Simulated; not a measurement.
# The vacancy V_K (site 2) in K2MoO4 (C2/m) at charge 0, part 2 of 2

How does the lattice of K2MoO4 (C2/m) respond to V_K (site 2) at charge 0, and which states lie at the filling edge? The model is a cell of 56 host atoms with 1 K taken out.

Plane-wave PAW DFT, PBEsol; relaxation and single points of a defect supercell.

So far: The starting structure; Relaxing the atoms, PBEsol.

## Step 3: Single point

Level of this step: plane-wave PAW DFT, PBEsol; single point of a neutral defect supercell on the structure relaxed with PBEsol.

Defect states can disperse in a cell of this size, so the energy is taken again at a 2×2×2 shifted mesh, on the relaxed structure. This run also reports how far each state near the gap is spread, and the spin density at the nuclei.

The sampling is now a 2×2×2 shifted mesh.

File q0_M1.point/input.yaml:

```yaml
crystal:
  checkpoint: "../q0_M1.relax.run"
  host: checkpoint
basis:
  ecutwfc: 420
  xc_grid: 2
hamiltonian:
  xc: pbesol
kpoints:
  mp_grid: { grid: [2, 2, 2], shift: [0.5, 0.5, 0.5] }
magnetization:
  spin_polarized: true
  initial_magnetization: 1
  spin_locking: { lock_magnetization: hard }
scf:
  occupations: { method: fermi_dirac, width: 0.01 }
  max_iter: 60
output:
  forces: true
  eigenvalues: true
  charged_corrections:
    epsilon: [2.71, 2.75, 2.72]
    static_epsilon: [[6.43, 0.0, -0.24], [0.0, 13.84, 0.0], [-0.24, 0.0, 5.46]]
    defect_position: [0.137616, 0.627231, 0.362384]
  eigenstates: { localisation: true }
  populations: true
  efg: {}
checkpoint:
  read: "../q0_M1.relax.run"
  write: "../q0_M1.point.run"
  compress: false
  write_wavefunctions: false
  write_every: 100000
```

On the command line:

```bash
$ dft run input.yaml --threads 4 --pin off --max-ram 7536MiB --backend cpu --events-out ev --progress --plain --runs-dir out
```

Numbers of over 12 decimals in the logs are rounded to 6 here.

The log of the run:

```text
[...]
crystal.checkpoint: the structure is that of <dir>, a `relax` run, at its step 10: its result, under pbesol at a charge of 0 e; 55 atoms read, 0 with a starting moment; crystal.structure_sha256 for this input is
Mo: output.efg is read without spin–orbit coupling, which moves field gradients at and beside such atoms by some per cent and up to a factor of two; PAW files take it under magnetization.noncollinear and magnetization.spin_orbit
[...]
Crystal: 55 atoms, lattice volume = 1005.578 Å³
Basis set: ecut = 420 eV, 19613 PW (Γ), exchange–correlation on 144×160×192 points (8 copies of the dense FFT grid, shifted against one another)
Bands: 275, of which v1, the nominal top of the filled ones, is band 220 counted from 1 (219 counted from 0)
Symmetry: 1 space group operations
[...]
k-points: 4 of 8 (time reversal used)
[...]
Starting moments: Σ|m| = 1 μB on 55 of 55 sites; this step starts from the density that it was given
[...]
SCF iter  16: F=-79900.118879 eV  HF=-79900.118879 eV  |F-HF|=8.15e-10  |Δ(HF+E_count)|=   1.11e-9  Δρ=2.13e-7 (↑1.46e-7 ↓2.13e-7)  dr2=8.70e-10  dr2_m=1.42e-10  M=1.000 μB ∫|m|=1.250 μB  ethr=1.25e-12  ⟨swp⟩=2.0  Hψ=2750  notcnv=0
SCF 1 converged in 16 iterations: F = -79900.118879 eV  dr2 = 8.70e-10
[...]
SCF converged after 16 iterations
Stability checked in part: among states of this total moment the steps that led to this state did not find it unstable. No probe was made; neither looks for a lower state of another moment (fixed_total_moment; see scf.lower_state_search)
Magnetization: 1.0000 μB (220.0000 up, 219.0000 down)
Absolute magnetization: 1.2497 μB (∫|ρ↑−ρ↓|, with the PAW one-centre terms)
[...]
Per-site moments (μB) at R_I (Å): [(-0.000190451, 1.086312), (-0.000127583, 1.086614), (-0.000237783, 1.102182), [... 52 left out ...]
Free energy (F): -79900.118879 eV
[...]
Internal energy: -79900.112428 eV  (E = F + TS)
E sigma→0 (E₀):  -79900.115654 eV
Entropy (-TS):   -0.006451 eV (-0.117 meV/atom)
Fermi energy:    3.110364 (↑ 5.349398, ↓ 3.109178) eV
[...]
--- Forces (eV/Å), atoms counted from 1 ---
  atom   1  K     -0.00705263    -0.00142284     0.00417680
  atom   2  K     -0.00290634     0.00276733    -0.00483850
  [... 1 atom left out ...]
  atom   4  K      0.00213387    -0.00599613     0.00759220
  [... 8 atoms left out ...]
  atom  13  K      0.00996688    -0.00637133     0.00133946
  atom  14  K     -0.00197434     0.00137240    -0.00162870
  [... 9 atoms left out ...]
  atom  24  O      0.00020582    -0.05739644     0.03972670
  [... 3 atoms left out ...]
  atom  28  O     -0.00901069     0.00605526    -0.00626770
  [... 3 atoms left out ...]
  atom  32  O      0.00045835     0.04154060    -0.03096763
  [... 3 atoms left out ...]
  atom  36  O      0.00516752    -0.00965501    -0.00466573
  [... 8 atoms left out ...]
  atom  45  O     -0.00016304    -0.00537142     0.00179489
  [... 5 atoms left out ...]
  atom  51  O      0.00039594    -0.00715181     0.00189629
  atom  52  O      0.01548657     0.00105176     0.01849003
  [... 3 atoms left out ...]
  max |Σ_I F_I| component: 2.36e-5 eV/Å
--- PAW observables at the nuclei: V_zz in 10²¹ V/m², potentials from the cell's mean, atoms counted from 1 ---
  [... 6 lines on atoms farther from the defect left out ...]
  atom   4  K  V_zz =    -1.171461   η = 0.2212   by run symmetry: allowed
            electrostatic potential = -2065.233455 V   contact ρ = 34665.139994 e/Å³   contact ρ_s (e/Å³): all electrons -0.006362, valence -0.006222
  [... 16 lines on atoms farther from the defect left out ...]
  atom  13  K  V_zz =    +1.905038   η = 0.5566   by run symmetry: allowed
[...]
atom  14  K  V_zz =    +1.920011   η = 0.5571   by run symmetry: allowed
[...]
atom  24  O  V_zz =    +0.734644   η = 0.5074   by run symmetry: allowed
[...]
atom  28  O  V_zz =    +0.610500   η = 0.6309   by run symmetry: allowed
[...]
atom  32  O  V_zz =    +0.563214   η = 0.5453   by run symmetry: allowed
[...]
atom  36  O  V_zz =    +0.743667   η = 0.3594   by run symmetry: allowed
[...]
atom  45  O  V_zz =    -1.211652   η = 0.8210   by run symmetry: allowed
[...]
atom  51  O  V_zz =    -1.373005   η = 0.9809   by run symmetry: allowed
[...]
atom  52  O  V_zz =    +1.670460   η = 0.8977   by run symmetry: allowed
[...]
--- Band table (eV; the first three rows and the last of 8) ---
[...]
[... further k-points left out ...]
--- Löwdin populations: 55 sites ---
  site symbol       q [e]    m [muB]
     0      K      8.1929    -0.0006
     1      K      8.1920    -0.0006
  [... 1 atom left out ...]
     3      K      8.1868    -0.0005
  [... 8 atoms left out ...]
    12      K      8.1809    -0.0007
    13      K      8.1805    -0.0005
  [... 9 atoms left out ...]
    23      O      6.6759     0.0232
  [... 3 atoms left out ...]
    27      O      6.6766     0.0206
  [... 3 atoms left out ...]
    31      O      6.6745     0.0215
  [... 3 atoms left out ...]
    35      O      6.6745     0.0283
  [... 8 atoms left out ...]
    44      O      6.6908     0.0483
  [... 5 atoms left out ...]
    50      O      6.6456     0.0545
    51      O      6.6241     0.0648
  [... 3 atoms left out ...]
  spilling = 0.005873 (of n_electrons = 439.000000)
```

It took 4 min on 4 threads of Arm Neoverse V1, shared host; peak memory 5.5 GiB.

The column dr2 measures how far the density is from self-consistency, as an energy; F and HF (Harris–Foulkes) agree once it is small.

Under PBEsol at a 2×2×2 shifted mesh the largest force component on this structure is 0.13 eV/Å, so it isn't at rest in these settings.

From eigenstates.tsv, first k-point; energies on the run's zero. The participation number counts the atoms that a state is spread over, of 55; bands count from 0.

```csv
spin,band,energy (eV),occupation,participation,largest share on,share
down,213,2.963,1.00,22.8,O24,0.09
down,214,2.971,1.00,27.4,O36,0.07
down,215,3.010,1.00,28.6,O54,0.06
down,216,3.017,1.00,24.4,O36,0.08
down,217,3.057,0.99,25.2,O45,0.10
down,218,3.085,0.92,25.3,O48,0.08
down,219,3.121,0.24,25.8,O52,0.06
down,220,7.625,0.00,17.1,Mo23,0.17
down,221,7.759,0.00,12.8,Mo23,0.22
down,222,7.772,0.00,12.7,Mo23,0.20
down,223,7.783,0.00,17.7,Mo16,0.12
up,214,2.905,1.00,24.5,O45,0.08
up,215,2.930,1.00,28.4,O38,0.06
up,216,2.957,1.00,25.7,O46,0.07
up,217,2.973,1.00,26.9,O31,0.06
up,218,2.996,1.00,27.7,O28,0.08
up,219,3.017,1.00,27.1,O36,0.07
up,220,7.622,0.00,17.0,Mo23,0.16
up,221,7.743,0.00,14.8,Mo23,0.19
up,222,7.760,0.00,13.5,Mo19,0.17
up,223,7.774,0.00,19.2,Mo16,0.11
up,224,7.789,0.00,18.5,Mo23,0.13
```

Valence electrons by atom (Löwdin), nearest atoms first, with the excess over far atoms of the same element, which can also hold differences between inequivalent host sites (the log counts sites from 0):

```csv
atom,distance from the centre (Å),electrons,excess
O52,2.73,6.624,-0.066
O36,2.96,6.675,-0.015
O32,2.96,6.675,-0.015
O24,2.96,6.676,-0.014
O28,2.98,6.677,-0.013
O51,3.08,6.646,-0.044
K4,3.09,8.187,-0.004
K14,3.33,8.180,-0.010
```

The largest moments in the atoms' spheres: O33 0.05, O48 0.05, O52 0.05, O37 0.04, O51 0.04, O39 0.04 μB.

Contact couplings A = (2/3) μ0 ge μB gN μN ρs / (2S h), for each element's most abundant magnetic isotope:

```csv
atom,isotope,distance from the centre (Å),contact spin density (e/Å³),A (MHz)
Mo20,95Mo,4.24,-0.103,4.5
Mo19,95Mo,4.22,-0.0829,3.6
Mo16,95Mo,6.79,-0.0821,3.6
Mo17,95Mo,3.73,-0.0713,3.1
Mo18,95Mo,3.74,-0.0701,3.0
Mo21,95Mo,4.54,-0.0640,2.8
Mo22,95Mo,4.56,-0.0580,2.5
Mo23,95Mo,6.19,-0.0474,2.1
O33,17O,5.34,0.0150,-1.4
O48,17O,5.64,0.0145,-1.3
```

## Step 4: Results

| Item | Value |
| --- | --- |
| charge | 0 |
| total moment | 1.00 μB, locked in the input |
| energy gained in the first finished relaxation of this state as set up | 1.64 eV, from the randomly displaced start |
| largest displacement from the ideal sites | 0.35 Å |
| atoms nearest to the centre | O 2.73, O 2.96, O 2.96, O 2.96, O 2.98, O 3.08, K 3.09 Å |
| states at the filling edge | filled in part |
| largest moment in an atom's sphere | 0.05 μB on O33; 2 others come within a tenth of that |

**Reading.** At charge 0 the cell relaxes by 1.64 eV from its start (a figure that depends in part on that start) in its first finished relaxation; after the last one (PBEsol) atoms stand up to 0.35 Å from the ideal sites. place-levels (PBEsol) holds charge 0 at 1 μB, and puts (+1/0) at 0.00 eV (with band filling) and (0/−1) at 0.08 eV above the valence top, with a gap of 4.33 eV. The energy fell by 1.643 eV from the randomly displaced start; against the sites as typed, K14 ends farthest off, by 0.35 Å, once the mean shift is taken out. Under PBEsol at a 2×2×2 shifted mesh, some levels at the filling edge are filled in part, under a smearing of 0.01 eV. Under PBEsol the spin or a carrier reads as spread out; as far as it is, those hyperfine couplings shrink as the cell grows and aren't those of a centre alone. Limits: PBEsol makes the gap too small and tends to spread out bound carriers; force components of up to 0.13 eV/Å remain in a run at the final settings.

[Logs are printed without paths, hosts, clocks, repeated set-up lines and the standing remarks that a program may print on its own settings, such as how far it seeks lower states.]

[Hosts, paths, dates, database ids (printed as entryN), source tags and the programs' standing remarks are cut or masked in the printed files.]

[A defect's name tells the site on which it was built; relaxed atoms can leave that site.]

[For some hosts the program warned that the k-mesh of the response run may be too coarse for force constants and the static dielectric constant; such warnings are not shown here.]
